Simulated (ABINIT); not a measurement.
**A GW chain in ABINIT: AgBr (Fm-3m)**

Aim: the G0W0 gap of AgBr (Fm-3m) on LDA, step by step.

Calculated with ABINIT 10.8.3; LDA and many-body steps on it, plane waves.

Most raw output is cut from this account.

The database entry behind the starting cell differs from later determinations by our own check (about 0.6 % short of the room-temperature cell), so it need not match the best structure at ambient conditions.

### Step 1. Set-up

Symmetry: Fm-3m, No. 225, cubic system. The conventional cell has a = 5.740 Å, b = 5.740 Å, c = 5.740 Å, α = 90.00°, β = 90.00°, γ = 90.00°. Ag has 6 Br at 2.87 Å nearest. Nearest to Br lie 6 Ag at 2.87 Å. Farther neighbours and most contacts between anions are not listed.

The cell and positions come from the Crystallography Open Database and are kept as given unless a step says otherwise.

### Step 2. Ground state

This step: ABINIT 10.8.3; DFT, LDA, plane waves, norm-conserving pseudopotentials.

The ground-state density comes first.

The input, run.abi:

```
acell 3*1.0 Angstrom
rprim 
  -0.000000000000 2.870150000000 2.870150000000
  2.870150000000 0.000000000000 2.870150000000
  2.870150000000 2.870150000000 0.000000000000
ntypat 2
znucl 47 35
natom 2
typat 1 2
xred 
  0.000000000000 0.000000000000 0.000000000000
  0.500000000000 0.500000000000 0.500000000000
pp_dirpath "pseudos"
pseudos "Ag.upf, Br.upf"
ecut 39
ngkpt 6 6 6
nshiftk 1
shiftk 0 0 0
kptopt 1
chksymbreak 0
nband 18
occopt 1
tolvrs 1e-10
nstep 60
prtwf 0
optforces 0
optstress 0
indata_prefix "in"
outdata_prefix "out"
tmpdata_prefix "tmp"
```

On the command line:

```bash
> OMP_NUM_THREADS=1 mpirun -n 8 abinit run.abi > log
```

Wall time 8.7 s (8 MPI ranks of Arm Neoverse V1, shared host); peak memory 0.59 GiB.

Numbers from this step:

```yaml
total_energy: -4647.2891 eV
gap: 0.3742 eV
k_of_the_valence_top: 0.5, 0, 0
k_of_the_conduction_bottom: 0, 0, 0
least_direct_gap: 2.306 eV
```

The gap is indirect, with the least direct gap 1.93 eV higher.

### Step 3. Bands along the symmetry lines

The cheap functional maps the bands first; the places of the edges decide which points the dearer methods must see.

The input, run.abi:

```
acell 3*1.0 Angstrom
rprim 
  -0.000000000000 2.870150000000 2.870150000000
  2.870150000000 0.000000000000 2.870150000000
  2.870150000000 2.870150000000 0.000000000000
ntypat 2
znucl 47 35
natom 2
typat 1 2
xred 
  0.000000000000 0.000000000000 0.000000000000
  0.500000000000 0.500000000000 0.500000000000
pp_dirpath "pseudos"
pseudos "Ag.upf, Br.upf"
ecut 39
iscf -2
irdden 1
kptopt 0
nkpt 50
kpt 
  0.00000000 0.00000000 0.00000000
  0.06250000 0.00000000 0.06250000
  0.12500000 0.00000000 0.12500000
  0.18750000 0.00000000 0.18750000
  0.25000000 0.00000000 0.25000000
  0.31250000 0.00000000 0.31250000
  0.37500000 0.00000000 0.37500000
  0.43750000 0.00000000 0.43750000
  0.50000000 0.00000000 0.50000000
  0.51562500 0.03125000 0.51562500
  0.53125000 0.06250000 0.53125000
  0.54687500 0.09375000 0.54687500
  0.56250000 0.12500000 0.56250000
  0.57812500 0.15625000 0.57812500
  0.59375000 0.18750000 0.59375000
  0.60937500 0.21875000 0.60937500
  0.62500000 0.25000000 0.62500000
  0.37500000 0.37500000 0.75000000
  0.32812500 0.32812500 0.65625000
  0.28125000 0.28125000 0.56250000
  0.23437500 0.23437500 0.46875000
  0.18750000 0.18750000 0.37500000
  0.14062500 0.14062500 0.28125000
  0.09375000 0.09375000 0.18750000
  0.04687500 0.04687500 0.09375000
  0.00000000 0.00000000 0.00000000
  0.06250000 0.06250000 0.06250000
  0.12500000 0.12500000 0.12500000
  0.18750000 0.18750000 0.18750000
  0.25000000 0.25000000 0.25000000
  0.31250000 0.31250000 0.31250000
  0.37500000 0.37500000 0.37500000
  0.43750000 0.43750000 0.43750000
  0.50000000 0.50000000 0.50000000
  0.50000000 0.46875000 0.53125000
  0.50000000 0.43750000 0.56250000
  0.50000000 0.40625000 0.59375000
  0.50000000 0.37500000 0.62500000
  0.50000000 0.34375000 0.65625000
  0.50000000 0.31250000 0.68750000
  0.50000000 0.28125000 0.71875000
  0.50000000 0.25000000 0.75000000
  0.50000000 0.21875000 0.71875000
  0.50000000 0.18750000 0.68750000
  0.50000000 0.15625000 0.65625000
  0.50000000 0.12500000 0.62500000
  0.50000000 0.09375000 0.59375000
  0.50000000 0.06250000 0.56250000
  0.50000000 0.03125000 0.53125000
  0.50000000 0.00000000 0.50000000
istwfk *1
nband 20
nbdbuf 2
tolwfr 1e-08
nstep 40
prtwf 0
prtvol 0
indata_prefix "in"
outdata_prefix "out"
tmpdata_prefix "tmp"
```

The job ended after 12 s (8 MPI ranks; peak memory 0.54 GiB; 96 s of CPU time).

Numbers from this step:

| Quantity | Value |
| --- | --- |
| gap | 0.3742 eV |
| k of the valence top | 0.5, 0.5, 0.5 |
| k of the conduction bottom | 0, 0, 0 |
| least direct gap | 2.306 eV |

The gap is 0.374 eV, as in the run before at this level.

Electronic bands along the path, in eV, zero at the top of the highest filled band:

| point | band 10 | band 11 | band 12 | band 13 | band 14 | band 15 | band 16 | band 17 |
| --- | --- | --- | --- | --- | --- | --- | --- | --- |
| Γ | -2.86 | -1.93 | -1.93 | -1.93 | 0.37 | 9.86 | 9.86 | 9.86 |
| halfway | -2.77 | -1.88 | -1.88 | -1.73 | 3.08 | 6.47 | 7.70 | 9.33 |
| X | -2.69 | -2.43 | -2.43 | -2.34 | 1.34 | 6.94 | 8.84 | 10.80 |
| halfway | -2.45 | -2.39 | -2.19 | -2.03 | 1.77 | 6.93 | 8.59 | 10.18 |
| U | -2.48 | -2.26 | -2.08 | -1.23 | 2.74 | 6.67 | 8.05 | 8.99 |
| jump to K | -2.48 | -2.26 | -2.08 | -1.23 | 2.74 | 6.67 | 8.05 | 8.99 |
| halfway | -2.61 | -2.12 | -1.81 | -0.21 | 3.57 | 6.28 | 7.32 | 7.63 |
| Γ | -2.86 | -1.93 | -1.93 | -1.93 | 0.37 | 9.86 | 9.86 | 9.86 |
| halfway | -2.70 | -2.37 | -0.78 | -0.78 | 2.64 | 6.97 | 8.07 | 8.07 |
| L | -2.54 | -2.20 | 0.00 | 0.00 | 3.50 | 6.37 | 6.59 | 6.59 |
| halfway | -2.53 | -2.25 | -1.24 | -0.64 | 4.30 | 5.04 | 7.65 | 7.75 |
| W | -2.43 | -2.33 | -2.33 | -1.60 | 3.60 | 6.92 | 7.51 | 7.51 |
| halfway | -2.44 | -2.43 | -2.38 | -1.83 | 2.23 | 7.02 | 8.37 | 8.89 |
| X | -2.69 | -2.43 | -2.43 | -2.34 | 1.34 | 6.94 | 8.84 | 10.80 |

### Step 4. Empty states on the mesh, 4×4×4 mesh, 76 bands

The sums over transitions need many empty states on a uniform mesh; this step solves for them.

The input, run.abi:

```
acell 3*1.0 Angstrom
rprim 
  -0.000000000000 2.870150000000 2.870150000000
  2.870150000000 0.000000000000 2.870150000000
  2.870150000000 2.870150000000 0.000000000000
ntypat 2
znucl 47 35
natom 2
typat 1 2
xred 
  0.000000000000 0.000000000000 0.000000000000
  0.500000000000 0.500000000000 0.500000000000
pp_dirpath "pseudos"
pseudos "Ag.upf, Br.upf"
ecut 39
ngkpt 4 4 4
nshiftk 1
shiftk 0 0 0
kptopt 1
chksymbreak 0
iscf -2
irdden 1
istwfk *1
nband 76
nbdbuf 6
tolwfr 1e-09
nstep 60
prtvol 0
indata_prefix "in"
outdata_prefix "out"
tmpdata_prefix "tmp"
```

Elapsed: 12 s, on 8 MPI ranks; peak memory 0.54 GiB.

Numbers from this step:

| Item | Value |
| --- | --- |
| gap | 0.3742 eV |
| k of the valence top | 0.5, 0, 0 |
| k of the conduction bottom | 0, 0, 0 |
| least direct gap | 2.306 eV |
| k points computed | 8 |
| lowest point of the top converged band, above the valence top | 58.2658 eV |

On this mesh the gap is 0.374 eV.

### Step 5. Screening, 4×4×4 mesh, 70 bands, screening to 130.6 eV

The RPA dielectric matrix is built and inverted for each q.

This step: RPA screening on LDA, plane waves, norm-conserving pseudopotentials.

run.abi, as its differences from that of step 4:

```diff
@@ -20,10 +20,11 @@
 chksymbreak 0
-iscf -2
-irdden 1
 istwfk *1
-nband 76
-nbdbuf 6
-tolwfr 1e-09
-nstep 60
-prtvol 0
+occopt 1
+irdwfk 1
+optdriver 3
+nband 70
+ecuteps 4.8
+inclvkb 2
+awtr 1
+symchi 1
 indata_prefix "in"
```

Elapsed: 13 s, on 8 MPI ranks; peak memory 1.3 GiB; 1.8 min of CPU time.

This step gave:

| Quantity | Value |
| --- | --- |
| ε∞ with local fields, on this mesh, along the program's q direction | 7.750 |
| the same without local fields | 8.299 |
| plasma frequency | 27.53 eV |
| plane waves in the screening matrix | 169 |

Local fields lower ε∞ by 7 %. On a Γ-centred mesh this coarse the value itself is usually too large, while a short band sum pulls it down.

### Step 6. Self-energy, 4×4×4 mesh, 70 bands, screening to 130.6 eV

The self-energy is evaluated for the states that the input lists, and the levels follow from it, in one-shot runs by the linearised quasiparticle equation.

This step: G0W0 on LDA, plane waves, norm-conserving pseudopotentials.

run.abi, as its differences from that of step 5:

```diff
@@ -23,8 +23,17 @@
 irdwfk 1
-optdriver 3
+optdriver 4
 nband 70
+gwcalctyp 0
+ecutsigx 39
+symsigma 1
+nkptgw 2
+kptgw 
+  0.5000000000 0.0000000000 0.0000000000
+  0.0000000000 0.0000000000 0.0000000000
+bdgw 
+  12 15
+  11 17
 ecuteps 4.8
-inclvkb 2
-awtr 1
-symchi 1
+irdscr 1
+ppmodel 1
 indata_prefix "in"
```

Run time: 4.8 s. Hardware: 8 MPI ranks; peak memory 1.3 GiB.

Numbers from this step:

| Item | Value |
| --- | --- |
| G0W0 gap on the points computed | 1.648 eV |
| starting gap on the mesh | 0.3742 eV |
| k of the valence top | 0.5, 0, 0 |
| k of the conduction bottom | 0, 0, 0 |
| Z at the valence top | 0.796 |
| Z at the conduction bottom | 0.824 |
| least direct G0W0 gap on the computed points | 3.687 eV |

The gap on the mesh goes from 0.37 eV to 1.65 eV, a correction of +1.27 eV.

Limits: finite bands, cutoff and mesh; d shell near the gap, gap tends to lie low; no spin-orbit coupling; coarse k mesh. v1 is the top filled band, c1 the lowest empty one. Levels before and after the correction, in eV, zero at the valence-band top of each column:

|  | conduction bottom | valence top |
| --- | --- | --- |
| Kohn-Sham | 0.37 | 0.00 |
| G0W0 | 1.65 | 0.00 |

|  | level | energy (eV) |
| --- | --- | --- |
| Kohn-Sham | (0.5 0 0) v2-v1 | 0.000 |
| Kohn-Sham | (0.5 0 0) c1 | 3.497 |
| Kohn-Sham | (0.5 0 0) c2 | 6.370 |
| Kohn-Sham | Γ v3-v1 | -1.931 |
| Kohn-Sham | Γ c1 | 0.374 |
| Kohn-Sham | Γ c2-c4 | 9.855 |
| G0W0 | (0.5 0 0) v2-v1 | 0.000 |
| G0W0 | (0.5 0 0) c1 | 4.598 |
| G0W0 | (0.5 0 0) c2 | 8.036 |
| G0W0 | Γ v3-v1 | -2.039 |
| G0W0 | Γ c1 | 1.648 |
| G0W0 | Γ c2-c4 | 11.124 |

### Step 7. Where the time went

Times are wall times on 8 MPI ranks of Arm Neoverse V1, shared host, good to a factor of about two.

| step | time | share | memory (GiB) |
| --- | --- | --- | --- |
| ground state | 8.7 s | 17 % | 0.59 |
| bands along the symmetry lines | 12 s | 24 % | 0.54 |
| empty states on the mesh | 12 s | 23 % | 0.54 |
| screening | 13 s | 27 % | 1.3 |
| self-energy | 4.8 s | 9 % | 1.3 |

### Step 8. Results

| Quantity | Value |
| --- | --- |
| LDA gap | 0.37 eV, indirect |
| G0W0 gap on the mesh | 1.65 eV |
| GW settings | 4×4×4 mesh, 70 bands, screening to 130.6 eV, Godby-Needs plasmon pole |
| known limits | not at the basis limit; d shell near the gap, gap tends to lie low; no spin-orbit coupling; coarse k mesh |

In words: G0W0 moves the gap on the mesh from 0.37 eV to 1.65 eV (+1.27 eV), with Z of 0.80 and 0.82 at the edges. Local fields lower the RPA ε∞ on this mesh from 8.30 to 7.75; a Γ-centred mesh this coarse tends to raise both, most where the direct gap is narrow, while a short band sum lowers them. Only 2 of the mesh's irreducible points were corrected, so a valley elsewhere could overtake. Bands and cutoff are finite, so the gap is not at the basis limit. The miss can reach some tenths of an eV and take either sign; the mesh is an error of its own. In the G0W0 run levels were corrected at 2 k points alone, so a gap called «on the mesh» is the least over those, and an edge elsewhere would be missed. The 4×4×4 mesh is coarse for this cell, which bears on the long-range parts of exchange and screening. A d shell, filled or nearly so, lies near the gap. One-shot GW converges very slowly in bands there, not always from below, and on a semilocal start the gap tends to come out low; starts rich in exact exchange can overshoot instead. The many-body steps are scalar-relativistic: spin-orbit coupling is not in them.

[Paths, hosts, dates, memory and timing lines, banners, echoed tables and standing remarks are left out of the program output.]

[Logs are printed without paths, hosts, clocks, repeated set-up lines and the standing remarks that a program may print on its own settings, such as how far it seeks lower states.]

[Runs of the session that timed out or met a known fault of the program may be left out.]

[Hosts, paths, dates, database ids (printed as entryN), source tags and the programs' standing remarks are cut or masked in the printed files.]

[G0W0 gaps are taken among the corrected bands and points alone; a level outside them can change the order at an edge.]

[Where the unnamed code stands beside ABINIT at settings called matched, ABINIT's density can come from a denser mesh and the files from another edition; pairs whose starting gaps differed by over 0.03 eV were left out, so agreement reads better than it is.]
